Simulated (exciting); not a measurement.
Two BSE runs for the Tl L₃ edge of TlF, space group Fm-3m. Run A: exciting, all-electron LAPW+lo, LDA, exchange and screened direct term (singlet BSE), 4×4×4 shifted k points, 17 conduction bands, |G+q| up to 3 bohr⁻¹ (2 in the exchange term), full RPA screening with nempty = 39, Lorentzian half width 2.83 eV. Run B differs in one setting: k mesh, kernel cutoff, basis, band set, screening or width.

Energy from the Kohn–Sham onset, core level to the lowest empty state found on the meshes used; one zero for both, scaled to A's maximum:

```
E (eV)     A     B
 -12.0  0.03  0.08
 -11.5  0.03  0.09
 -11.0  0.04  0.09
 -10.5  0.04  0.09
 -10.0  0.04  0.10
  -9.5  0.04  0.10
  -9.0  0.04  0.11
  -8.5  0.05  0.11
  -8.0  0.05  0.12
  -7.5  0.05  0.12
  -7.0  0.05  0.13
  -6.5  0.06  0.13
  -6.0  0.06  0.14
  -5.5  0.07  0.15
  -5.0  0.07  0.15
  -4.5  0.08  0.16
  -4.0  0.08  0.17
  -3.5  0.09  0.18
  -3.0  0.10  0.19
  -2.5  0.11  0.20
  -2.0  0.12  0.21
  -1.5  0.14  0.22
  -1.0  0.15  0.23
  -0.5  0.17  0.24
   0.0  0.19  0.26
   0.5  0.22  0.27
   1.0  0.24  0.28
   1.5  0.27  0.30
   2.0  0.29  0.31
   2.5  0.32  0.33
   3.0  0.34  0.34
   3.5  0.37  0.36
   4.0  0.39  0.37
   4.5  0.42  0.39
   5.0  0.45  0.40
   5.5  0.49  0.42
   6.0  0.54  0.44
   6.5  0.59  0.45
   7.0  0.65  0.47
   7.5  0.71  0.48
   8.0  0.76  0.49
   8.5  0.82  0.51
   9.0  0.87  0.52
   9.5  0.92  0.53
  10.0  0.95  0.54
  10.5  0.98  0.54
  11.0  1.00  0.55
  11.5  1.00  0.55
  12.0  0.98  0.56
  12.5  0.95  0.56
  13.0  0.91  0.56
  13.5  0.87  0.56
  14.0  0.83  0.55
  14.5  0.79  0.55
  15.0  0.75  0.54
  15.5  0.71  0.54
  16.0  0.68  0.53
  16.5  0.66  0.53
  17.0  0.65  0.52
  17.5  0.64  0.51
  18.0  0.64  0.51
  18.5  0.65  0.50
  19.0  0.66  0.49
  19.5  0.67  0.48
  20.0  0.68  0.47
  20.5  0.69  0.46
  21.0  0.69  0.45
  21.5  0.68  0.44
```

Which is the likeliest?

The half width (eV) from 2.83 to 8.49. Against run A the r.m.s. difference is 35 %. The highest maximum lies at 12.5 eV (0.56), against 11.2 eV (1.00). Only the width of each line changes; the area stays. A table step wider than the lines misses their tops. Other settings could leave a like mark; this is the change that was made.

Wall times in the study that this comes from, which may hold more runs than are used here (exciting, LDA, LAPW, TlF, 2 atoms, k-mesh 4×4×4), on shared hosts:

| run | empty bands | hardware | runs | wall time |
| --- | --- | --- | --- | --- |
| SCF | – | 4 MPI ranks of Arm Neoverse V1 | 2 | 20 s each |
| core-level BSE | 17 | 4 MPI ranks of Arm Neoverse V1 | 1 | 8.8 min |
| core-level BSE, from stored matrix elements | 17 | 4 threads of Arm Neoverse V1 | 1 | 40 s |

Each time is that of one step. Some steps read the files of earlier runs, which need not all be listed here.

[Banner, clock and machine lines of the logs are left out without a mark of their own.]

[Logs are printed without paths, hosts, clocks, repeated set-up lines and the standing remarks that a program may print on its own settings, such as how far it seeks lower states.]

[Hosts, paths, dates, database ids (printed as entryN), source tags and the programs' standing remarks are cut or masked in the printed files.]
